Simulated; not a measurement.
## Preparing Rb2LiAlF6 (Fm-3m) as a host crystal

Before any defect goes in: Rb2LiAlF6 (Fm-3m) at rest, and how it screens a charge.

Main program and level: unnamed code; plane-wave PAW DFT, PBEsol; relaxation of the host's cell and atoms; PAW set soft_1, in the first sound run; inputs show where later runs differ.

## 1. The starting structure

Symmetry: Fm-3m, No. 225, cubic system. The conventional cell has a = 8.228 Å, b = 8.228 Å, c = 8.228 Å, α = 90.00°, β = 90.00°, γ = 90.00°. Rb has 12 F at 2.92 Å nearest. Nearest to Li lie 6 F at 2.26 Å. Al has 6 F at 1.86 Å nearest. Nearest to F lie 1 Al at 1.86 Å and 1 Li at 2.26 Å and 4 Rb at 2.92 Å. Farther neighbours and most contacts between anions are not listed.

## 2. Host cell relaxation

Lattice and positions are set free, within the symmetry that the program keeps.

cell/input.yaml

```yaml
crystal:
  lattice:
    - [0.0, 4.113943, 4.113943]
    - [4.113943, 0.0, 4.113943]
    - [4.113943, 4.113943, 0.0]
  atoms:
    - { symbol: Rb, position: [0.75, 0.75, 0.75] }
    - { symbol: Rb, position: [0.25, 0.25, 0.25] }
    - { symbol: Li, position: [0.5, 0.5, 0.5] }
    - { symbol: Al, position: [0.0, 0.0, 0.0] }
    - { symbol: F, position: [0.774175, 0.225825, 0.225825] }
    - { symbol: F, position: [0.225825, 0.225825, 0.774175] }
    - { symbol: F, position: [0.225825, 0.774175, 0.774175] }
    - { symbol: F, position: [0.225825, 0.774175, 0.225825] }
    - { symbol: F, position: [0.774175, 0.225825, 0.774175] }
    - { symbol: F, position: [0.774175, 0.774175, 0.225825] }
basis:
  ecutwfc: 420
  xc_grid: 2
hamiltonian:
  xc: pbesol
  pseudopotentials: { kind: paw, paw: { folder: soft_1 }, xc_functional: pbe }
kpoints:
  mp_grid: { grid: [6, 6, 6] }
scf:
  occupations: { method: fixed }
  max_iter: 100
relax:
  f_tol: 0.005
  max_steps: 60
  cell: {}
output:
  forces: true
  stress: true
checkpoint:
  write: "../cell.run"
  compress: false
  write_wavefunctions: false
  write_every: 100000
```

Started as:

```bash
dft run input.yaml --threads 4 --pin off --max-ram 15073MiB --backend cpu --events-out ev --progress --plain --runs-dir out
```

Numbers of over 12 decimals in the logs are rounded to 6 here.

The log of the run:

```text
[... repeated set-up lines and file paths are left out, and long positions are rounded to six places ...]
Engine: dft, aarch64-unknown-linux-gnu
Pseudopotentials: kind: paw
Pseudopotential: Rb, paw, valence charge 9, recommended cutoff 420 eV (normal), soft_1/Rb.paw
Pseudopotential: Li, paw, valence charge 3, recommended cutoff 420 eV (normal), soft_1/Li.paw
Pseudopotential: Al, paw, valence charge 3, recommended cutoff 420 eV (normal), soft_1/Al.paw
Pseudopotential: F, paw, valence charge 7, recommended cutoff 420 eV (normal), soft_1/F.paw
Functional definition: PBEsol
  exchange = pbesol_x
  correlation = pbesol_c
Crystal: 10 atoms, lattice volume = 139.253 Å³
Basis set: ecut = 420 eV, 2733 PW (Γ), exchange–correlation on 80×80×80 points (8 copies of the dense FFT grid, shifted against one another)
Bands: 43, of which v1, the nominal top of the filled ones, is band 33 counted from 1 (32 counted from 0)
Symmetry: 48 space group operations
Space group: Fm-3m (ITA 225), of the structure as read, at distance tolerance 5.2e-5 Å
k-points: 16 of 216
Non-local potential: Rb, projectors of the file, l = 0: 3, l = 1: 2, l = 2: 2
Non-local potential: Li, projectors of the file, l = 0: 3, l = 1: 2, l = 2: 1
Non-local potential: Al, projectors of the file, l = 0: 2, l = 1: 2, l = 2: 1
Non-local potential: F, projectors of the file, l = 0: 2, l = 1: 2, l = 2: 1
PAW form: soft (Blöchl's): semilocal exchange-correlation on the pseudo side does not see the compensation charge
PAW frozen core: Rb, regenerated for the run's functional, and the local potential with it (the file was generated under x = pbe(κ = 0.804, μ = 0.219515), c = pbe(β = 0.066725))
PAW frozen core: Al, regenerated for the run's functional, and the local potential with it (the file was generated under x = pbe(κ = 0.804, μ = 0.219515), c = pbe(β = 0.066725))
PAW frozen core: F, regenerated for the run's functional, and the local potential with it (the file was generated under x = pbe(κ = 0.804, μ = 0.219515), c = pbe(β = 0.066725))
PAW one-centre angular grid: Rb, 110 points (default); XC on 64 Gauss nodes
PAW one-centre angular grid: Li, 110 points (default); XC on 64 Gauss nodes
PAW one-centre angular grid: Al, 110 points (default); XC on 64 Gauss nodes
PAW one-centre angular grid: F, 110 points (default); XC on 64 Gauss nodes
Initial density: superposition of atomic densities (chi_scale 0.1, normalization cell, long waves kept (reshape's long-wave potential 0.01 eV rms))
Initial wavefunctions: pseudopotential atomic-orbital guess
Functional: x = pbesol(κ = 0.804, μ = 0.123457), c = pbesol(β = 0.046)
SCF iter   1: F=—  HF=-11984.721536 eV  |F-HF|=—  |Δ(HF+E_count)|=         —  Δρ=9.89e-2  dr2=1.50e1  ethr=3.10e-3  ⟨swp⟩=5.0  Hψ=2668  notcnv=0  defer=101
preconditioner: auto → Resta (q_TF=auto, 2.409 Å⁻¹)  ε∞=3.5  [insulator: Δε(μ)=4.939 eV  Ē_g=15.490 eV  n_scr=26 (ndim 8)  ℏωp=24.4 eV  f_vac=0.000  ε∞_Penn≈3.5]
SCF iter   2: F=—  HF=-11980.342038 eV  |F-HF|=—  |Δ(HF+E_count)|=    4.38e0  Δρ=3.62e-2  dr2=2.56e0  ethr=3.10e-3  ⟨swp⟩=3.4  Hψ=1535  notcnv=0  defer=87
SCF iter   3: F=—  HF=-11979.561789 eV  |F-HF|=—  |Δ(HF+E_count)|=   7.80e-1  Δρ=1.50e-2  dr2=6.68e-1  ethr=3.10e-3  ⟨swp⟩=3.0  Hψ=1118  notcnv=0  defer=95
automatic band count: iteration 3 solves 42 bands in place of 43: the levels show a gap, and the empty bands left out lie too high to hold charge; the band table lists the bands solved (type scf.n_extra_bands for more)
SCF iter   4: F=—  HF=-11979.311237 eV  |F-HF|=—  |Δ(HF+E_count)|=   2.51e-1  Δρ=5.28e-3  dr2=3.73e-2  ethr=1.01e-3  ⟨swp⟩=3.0  Hψ=1301  notcnv=0  defer=96
SCF iter   5: F=—  HF=-11979.309074 eV  |F-HF|=—  |Δ(HF+E_count)|=   2.16e-3  Δρ=6.84e-4  dr2=1.03e-3  ethr=5.65e-5  ⟨swp⟩=2.9  Hψ=1345  notcnv=0  defer=78
automatic band count: iteration 5 solves 40 bands in place of 42: the levels show a gap, and the empty bands left out lie too high to hold charge; the band table lists the bands solved (type scf.n_extra_bands for more)
SCF iter   6: F=—  HF=-11979.309208 eV  |F-HF|=—  |Δ(HF+E_count)|=   1.33e-4  Δρ=1.56e-4  dr2=6.43e-5  ethr=1.55e-6  ⟨swp⟩=2.1  Hψ=946  notcnv=0  defer=59
automatic band count: iteration 6 solves 39 bands in place of 40: the levels show a gap, and the empty bands left out lie too high to hold charge; the band table lists the bands solved (type scf.n_extra_bands for more)
SCF iter   7: F=—  HF=-11979.309192 eV  |F-HF|=—  |Δ(HF+E_count)|=   1.53e-5  Δρ=3.63e-5  dr2=3.17e-6  ethr=9.74e-8  ⟨swp⟩=2.0  Hψ=1000  notcnv=0  defer=52
SCF iter   8: F=-11979.309194 eV  HF=-11979.309194 eV  |F-HF|=8.36e-8  |Δ(HF+E_count)|=   1.45e-6  Δρ=6.90e-6  dr2=6.29e-8  ethr=1.52e-10  ⟨swp⟩=4.0  Hψ=2859  notcnv=0
SCF 1 converged in 8 iterations: F = -11979.309194 eV  dr2 = 6.29e-8
  greatest PAW one-centre occupation: 0.999 electrons in one spin orbital (limit 2), on the Li atom at site 2 (counted from 0), in its partial waves of l = 0
relax step   1: F+E_penalty+E_count = -11979.30919380 eV  Δ(F+E_penalty+E_count) = +0.000e0 eV  max|allowed force component| = 1.733e-1 eV/Å  Δτ_max = 0.0000 Å  P = -3.005 GPa  Ω = 139.253 Å³  (8 SCF iters, dr2 threshold 1.00e-7 eV, accepted)
[... the SCF cycles and remarks between the steps are left out from here to the last step ...]
relax step   2: F+E_penalty+E_count = -11979.38282588 eV  Δ(F+E_penalty+E_count) = -7.363e-2 eV  max|allowed force component| = 1.374e-1 eV/Å  Δτ_max = 0.0206 Å  P = -0.796 GPa  Ω = 132.695 Å³  energy of the carried Pulay correction = +1.299e-2 eV  (5 SCF iters, dr2 threshold 1.00e-6 eV, accepted)
relax step   3: F+E_penalty+E_count = -11979.38897175 eV  Δ(F+E_penalty+E_count) = -6.146e-3 eV  max|allowed force component| = 4.009e-2 eV/Å  Δτ_max = 0.0023 Å  P = -0.088 GPa  Ω = 131.668 Å³  energy of the carried Pulay correction = +1.508e-2 eV  (4 SCF iters, dr2 threshold 1.00e-6 eV, accepted)
relax step   4: F+E_penalty+E_count = -11979.38902192 eV  Δ(F+E_penalty+E_count) = -5.017e-5 eV  max|allowed force component| = 6.297e-4 eV/Å  Δτ_max = 0.0029 Å  P = +0.001 GPa  Ω = 131.790 Å³  energy of the carried Pulay correction = +1.483e-2 eV  (4 SCF iters, dr2 threshold 1.00e-7 eV, accepted)
relax step   5: F+E_penalty+E_count = -11979.37855997 eV  Δ(F+E_penalty+E_count) = +1.046e-2 eV  max|allowed force component| = 4.304e-4 eV/Å  Δτ_max = 0.0000 Å  P = -0.192 GPa  Ω = 131.790 Å³  stress off target by 1.92e-1 GPa  SCF on the basis re-selected at this cell (its energy is not comparable with the rows above)  (6 SCF iters)
relax step   6: F+E_penalty+E_count = -11979.37990072 eV  Δ(F+E_penalty+E_count) = -1.341e-3 eV  max|allowed force component| = 3.840e-4 eV/Å  Δτ_max = 0.0018 Å  P = +0.007 GPa  Ω = 131.279 Å³  energy of the carried Pulay correction = +1.045e-3 eV  (5 SCF iters, dr2 threshold 9.18e-8 eV, accepted)
iter 1 solved again at ethr=1.24e-7 eV; its pass at ethr=3.10e-3 eV (dr2=8.20e-5 eV) is discarded
SCF iter   1: F=—  HF=-11979.378958 eV  |F-HF|=—  |Δ(HF+E_count)|=         —  Δρ=2.76e-5  dr2=1.47e-7  ethr=1.24e-7  ⟨swp⟩=3.0  Hψ=4298  notcnv=0  defer=126
SCF iter   2: F=—  HF=-11979.378985 eV  |F-HF|=—  |Δ(HF+E_count)|=   2.79e-5  Δρ=1.22e-5  dr2=4.26e-8  ethr=2.23e-10  ⟨swp⟩=2.1  Hψ=1162  notcnv=0  defer=118
SCF iter   3: F=—  HF=-11979.378985 eV  |F-HF|=—  |Δ(HF+E_count)|=   2.18e-8  Δρ=5.55e-6  dr2=5.97e-9  ethr=6.45e-11  ⟨swp⟩=2.0  Hψ=708  notcnv=0  defer=118
SCF iter   4: F=-11979.378985 eV  HF=-11979.378985 eV  |F-HF|=2.91e-11  |Δ(HF+E_count)|=   6.11e-9  Δρ=2.41e-7  dr2=8.06e-11  ethr=1.00e-12  ⟨swp⟩=3.4  Hψ=3102  notcnv=0
SCF 7 converged in 4 iterations: F = -11979.378985 eV  dr2 = 8.06e-11
relax step   7: F+E_penalty+E_count = -11979.37898547 eV  Δ(F+E_penalty+E_count) = +9.153e-4 eV  max|allowed force component| = 3.052e-4 eV/Å  Δτ_max = 0.0000 Å  P = -0.003 GPa  Ω = 131.279 Å³  stress off target by 3.47e-3 GPa  SCF on the basis re-selected at this cell (its energy is not comparable with the rows above)  (4 SCF iters)
basis re-selected at this cell: Δ(F+E_penalty+E_count) = +9.153e-4 eV, ΔP = -0.010 GPa vs the last step (what re-selecting the basis moved, of the pressure what is left beyond the Pulay correction that the steps carried, after the strain that the cell walked [...]
SCF converged after 4 iterations
Free energy (F): -11979.378985 eV
Harris-Foulkes:  -11979.378985 eV  (|F-HF|=2.91e-11)
Internal energy: -11979.378985 eV  (E = F + TS)
E sigma→0 (E₀):  -11979.378985 eV
Fermi energy:    2.432912 eV
--- Per-component energies (eV) ---
  E_band       = -369.904432
  E_kinetic    = 1597.426373
  E_local      = -4506.926552  (includes V_loc(G=0)·N_el)
  E_nonlocal   = 892.526322
  E_hartree    = 1539.761334
  E_xc         = -753.082819
  E_vxc        = -893.616370  (∫ρ·V_xc dr)
  E_paw        = -6815.217444  (= ΣΔE_a)
  E_vpaw       = -538.841302  (= ΣTr[D̂ρ^β])
  E_aug_tail   = 0.004434  (compensation charges beyond the density's cutoff)
  E_ewald      = -3934.391770
  E_core_change = 0.521138  (= ΣΔE_core)
  E_smearing   = -0.000000  (= −TS)
  E_closure    = -0.000000  (closes the sum)
  Σ components = -11979.378985   (vs F -11979.378985, Δ=0.00e0)
--- Forces (eV/Å), atoms counted from 1 ---
  atom   1  Rb    -0.00000000    -0.00000000    -0.00000000
  atom   2  Rb     0.00000000     0.00000000     0.00000000
  atom   3  Li     0.00000000    -0.00000000     0.00000000
  atom   4  Al    -0.00000000    -0.00000000     0.00000000
  atom   5  F      0.00030518     0.00000000    -0.00000000
  atom   6  F      0.00000000     0.00000000     0.00030518
  atom   7  F     -0.00030518    -0.00000000     0.00000000
  atom   8  F      0.00000000     0.00030518     0.00000000
  atom   9  F     -0.00000000    -0.00030518     0.00000000
  atom  10  F     -0.00000000    -0.00000000    -0.00030518
  max |Σ_I F_I| component: 1.32e-17 eV/Å
--- Stress (GPa, compression-positive) ---
       -0.003469      -0.000000      -0.000000
       -0.000000      -0.003469      -0.000000
       -0.000000      -0.000000      -0.003469
  P = ⅓ Tr σ = -0.0035 GPa (-0.035 kbar)
--- Relaxed structure (5 steps of the walk, 5 accepted, 2 SCFs on fresh bases) ---
  F+E_penalty+E_count = -11979.37898547 eV   max|allowed force component| = 3.052e-4 eV/Å   (the final SCF, on the basis selected at the relaxed cell)
  cell:  # Å, volume = 131.2793 Å³
    - [0, 4.033871, 4.033871]
    - [4.033871, 0, 4.033871]
    - [4.033871, 4.033871, 0]
  atoms:
    - { symbol: Rb, position: [0.75, 0.75, 0.75] }
    - { symbol: Rb, position: [0.25, 0.25, 0.25] }
    - { symbol: Li, position: [0.5, 0.5, 0.5] }
    - { symbol: Al, position: [1.8448031991202858e-19, 0, 0] }
    - { symbol: F, position: [0.772082, 0.227918, 0.227918] }
    - { symbol: F, position: [0.227918, 0.227918, 0.772082] }
    - { symbol: F, position: [0.227918, 0.772082, 0.772082] }
    - { symbol: F, position: [0.227918, 0.772082, 0.227918] }
    - { symbol: F, position: [0.772082, 0.227918, 0.772082] }
    - { symbol: F, position: [0.772082, 0.772082, 0.227918] }
```

The job ended after 10 s (4 threads of Arm Neoverse V1, shared host; peak memory 0.5 GiB).

Step by step:

```csv
step,energy less that of the first step (eV),largest force component (eV/Å),pressure (GPa),volume (Å³)
1,0.0000,0.1733,-3.01,139.25
2,-0.0736,0.1374,-0.80,132.69
3,-0.0798,0.0401,-0.09,131.67
4,-0.0798,0.0006,0.00,131.79
5,-0.0694,0.0004,-0.19,131.79
6,-0.0707,0.0004,0.01,131.28
7*,-0.0698,0.0003,0.00,131.28
```

Relaxation steps marked * repeat the geometry before them on a plane-wave basis chosen anew for their cell, so energy and pressure can jump there. The log counts 2 steps on a newly chosen plane-wave basis, not all of them marked here; energy and pressure can jump at such steps.

Forces are held to the 48 operations that the run works with; a distortion that breaks them can't arise in this run.

```csv
"conventional cell, symmetrised",before,after,change
a (Å),8.228,8.068,-1.9 %
b (Å),8.228,8.068,-1.9 %
c (Å),8.228,8.068,-1.9 %
volume (Å³/atom),13.93,13.13,-5.7 %
```

The atoms that moved most (Å, as changes of fractional coordinates times the final cell):

```csv
atom,dx,dy,dz,length
F10,0.000,0.000,-0.017,0.017
F6,0.000,0.000,0.017,0.017
F5,0.017,0.000,0.000,0.017
F8,0.000,0.017,0.000,0.017
F9,0.000,-0.017,0.000,0.017
F7,-0.017,0.000,0.000,0.017
```

Numbers from this step:

| Quantity | Value |
| --- | --- |
| pressure | -0.003469 GPa |

The relaxation ends with a largest force component of 3.0e-4 eV/Å and a pressure of 0.00 GPa.

## 3. Dielectric tensors of the host

The response to a uniform electric field gives the electronic dielectric tensor.

This step: plane-wave PAW DFPT, PBEsol; dielectric tensors, Born charges and zone-centre modes of the host; PAW set soft_1.

eps/input.yaml

```yaml
crystal:
  lattice:
    - [0.0, 4.0338712344, 4.0338712344]
    - [4.0338712344, 0.0, 4.0338712344]
    - [4.0338712344, 4.0338712344, 0.0]
  atoms:
    - { symbol: Rb, position: [0.75, 0.75, 0.75] }
    - { symbol: Rb, position: [0.25, 0.25, 0.25] }
    - { symbol: Li, position: [0.5, 0.5, 0.5] }
    - { symbol: Al, position: [0.0, 0.0, 0.0] }
    - { symbol: F, position: [0.7720817482, 0.2279182518, 0.2279182518] }
    - { symbol: F, position: [0.2279182518, 0.2279182518, 0.7720817482] }
    - { symbol: F, position: [0.2279182518, 0.7720817482, 0.7720817482] }
    - { symbol: F, position: [0.2279182518, 0.7720817482, 0.2279182518] }
    - { symbol: F, position: [0.7720817482, 0.2279182518, 0.7720817482] }
    - { symbol: F, position: [0.7720817482, 0.7720817482, 0.2279182518] }
basis:
  ecutwfc: 420
hamiltonian:
  xc: pbesol
  pseudopotentials: { kind: paw, paw: { folder: soft_1 }, xc_functional: pbe }
kpoints:
  mp_grid: { grid: [5, 5, 5] }
scf:
  occupations: { method: fixed }
  max_iter: 100
phonons:
  method: dfpt
  dielectric: true
  rigid_motions: translations
```

The log of the run:

```text
[...]
Crystal: 10 atoms, lattice volume = 131.279 Å³
Basis set: ecut = 420 eV, 2637 PW (Γ), exchange–correlation on 80×80×80 points (8 copies of the dense FFT grid, shifted against one another)
Bands: 43, of which v1, the nominal top of the filled ones, is band 33 counted from 1 (32 counted from 0)
Symmetry: 48 space group operations
k-points: 63 of 125 (irreducible under 1 space group operation, time reversal used)
[...]
SCF iter   1: F=—  HF=-11984.578183 eV  |F-HF|=—  |Δ(HF+E_count)|=         —  Δρ=9.90e-2  dr2=1.42e1  ethr=3.10e-3  ⟨swp⟩=5.0  Hψ=10542  notcnv=0  defer=408
[...]
SCF iter  10: F=-11979.379089 eV  HF=-11979.379089 eV  |F-HF|=7.09e-11  |Δ(HF+E_count)|=   1.13e-9  Δρ=1.91e-7  dr2=4.72e-11  ethr=1.00e-12  ⟨swp⟩=14.5  Hψ=22087  notcnv=0
SCF 1 converged in 10 iterations: F = -11979.379089 eV  dr2 = 4.72e-11
[...]
NSCF: frozen V_eff on 10 k-points
DFPT response loops at Γ: preconditioner auto → none (the input reference at scf.mixing.eps_inf says where Resta's filter doesn't serve); β = 0.50; Broyden in place of MSR1
SCF converged after 10 iterations
Free energy (F): -11979.379089 eV
[...]
Internal energy: -11979.379089 eV  (E = F + TS)
E sigma→0 (E₀):  -11979.379089 eV
Fermi energy:    2.432922 eV
[...]
--- Band table (eV; the first three rows and the last of 63) ---
[...]
[... further k-points left out ...]
--- Phonons (Γ-DFPT): 5 representative perturbations + reference, on 63 of 125 k-points (Σ response iterations 19) ---
  k mesh reduced under 1 symmetry operation, with k and −k counted as one. Each operation leaves every solved perturbation unchanged. A smaller set is not considered because the run solves the response to a homogeneous field
  ASR residual: 1.110e-4 → 0.000e0 eV/Å²; symmetrization residual: 5.287e-6 eV/Å²
  ASR residual per site (eV/Å²): 1.11e-4 1.11e-4 1.97e-5 2.22e-5 9.52e-6 9.52e-6 9.52e-6 9.52e-6 9.52e-6 9.52e-6
  Γ frequencies (cm⁻¹): 0.00 0.00 0.00 110.11 110.11 110.11 137.90 137.90 137.90 144.43 144.43 144.43 179.61 179.61 179.61 229.88 229.88 229.88 312.74 312.74 315.59 315.59 315.59 360.28 360.28 360.28 496.99 535.31 535.31 535.31
  ε∞ (high-frequency dielectric tensor):
        2.215105    -0.000000    -0.000000
        0.000000     2.215105     0.000000
       -0.000000    -0.000000     2.215105
  ε⁰ (static dielectric tensor: ions relaxed, cell fixed):
       10.825982     0.000000    -0.000000
        0.000000    10.825982    -0.000000
       -0.000000    -0.000000    10.825982
  ε⁰ − ε∞ (ionic part):
        8.610877     0.000000    -0.000000
        0.000000     8.610877    -0.000000
       -0.000000    -0.000000     8.610877
  softest optical mode at Γ: 110.11 cm⁻¹; the repairs (sum rule, projections) moved no ω² at Γ by more than (2.64 cm⁻¹)²
  Born effective charges Z* (e; rows j = field, columns β = displacement):
    site 0:
         1.26613    0.00000   -0.00000
        -0.00000    1.26613   -0.00000
         0.00000   -0.00000    1.26613
    site 1:
         1.26613    0.00000    0.00000
        -0.00000    1.26613    0.00000
         0.00000    0.00000    1.26613
    site 2:
         1.19179    0.00000   -0.00000
        -0.00000    1.19179    0.00000
         0.00000   -0.00000    1.19179
    site 3:
         2.76773   -0.00000   -0.00000
         0.00000    2.76773   -0.00000
        -0.00000    0.00000    2.76773
    site 4:
        -1.28852   -0.00000    0.00000
         0.00000   -0.97869    0.00000
        -0.00000   -0.00000   -0.97869
    site 5:
        -0.97869   -0.00000   -0.00000
         0.00000   -0.97869   -0.00000
         0.00000    0.00000   -1.28852
    site 6:
        -1.28852   -0.00000    0.00000
         0.00000   -0.97869    0.00000
        -0.00000   -0.00000   -0.97869
    site 7:
        -0.97869    0.00000    0.00000
         0.00000   -1.28852    0.00000
         0.00000   -0.00000   -0.97869
    site 8:
        -0.97869   -0.00000    0.00000
         0.00000   -1.28852    0.00000
         0.00000   -0.00000   -0.97869
    site 9:
        -0.97869   -0.00000    0.00000
         0.00000   -0.97869   -0.00000
        -0.00000   -0.00000   -1.28852
  Z* charge neutrality: 1.018e-4 e pre-enforcement
  k-mesh period / interband length: 28.5 Å / 0.94 Å = 30.39 at k = (0.0000, 0.0000, 0.0000), direct gap 7.519 eV — 14 or more, which is no proof of convergence
  optical modes at Γ without the LO–TO term, one row a degenerate level:
      ω (cm⁻¹)  modes    IR ((D/Å)²/amu)
        110.11      3             0.0000
[...]
optical modes at Γ + LO–TO along q̂ = [1.0000, 0.0000, 0.0000]:
      ω (cm⁻¹)  modes    IR ((D/Å)²/amu)
[...]
optical modes at Γ + LO–TO along q̂ = [0.0000, 1.0000, 0.0000]:
      ω (cm⁻¹)  modes    IR ((D/Å)²/amu)
[...]
optical modes at Γ + LO–TO along q̂ = [0.0000, 0.0000, 1.0000]:
      ω (cm⁻¹)  modes    IR ((D/Å)²/amu)
[...]
144.43      3             0.0000
        162.90      1             0.0753
        179.61      2             8.2477
        229.88      3             0.0000
        276.12      1             3.6211
        312.74      2             0.0000
        315.59      3             0.0000
        360.28      2             4.2642
        387.21      1             2.9188
        496.99      1             0.0000
        535.31      2            15.4892
        606.33      1            14.2069
```

Run time: 98 s. Hardware: 4 threads; peak memory 1.6 GiB.

Electronic dielectric tensor:

```
2.22 0.00 0.00
0.00 2.22 0.00
0.00 0.00 2.22
```

Static dielectric tensor:

```
10.83  0.00  0.00
 0.00 10.83  0.00
 0.00  0.00 10.83
```

The electronic dielectric tensor is isotropic, 2.22. The static dielectric tensor is isotropic, 10.83.

(Continued in part 2 of 3.)

[Logs are printed without paths, hosts, clocks, repeated set-up lines and the standing remarks that a program may print on its own settings, such as how far it seeks lower states.]

[Hosts, paths, dates, database ids (printed as entryN), source tags and the programs' standing remarks are cut or masked in the printed files.]

[Runs of the host that timed out are not shown.]

[For some hosts the program warned that the k-mesh of the response run may be too coarse for force constants and the static dielectric constant; such warnings are not always shown.]
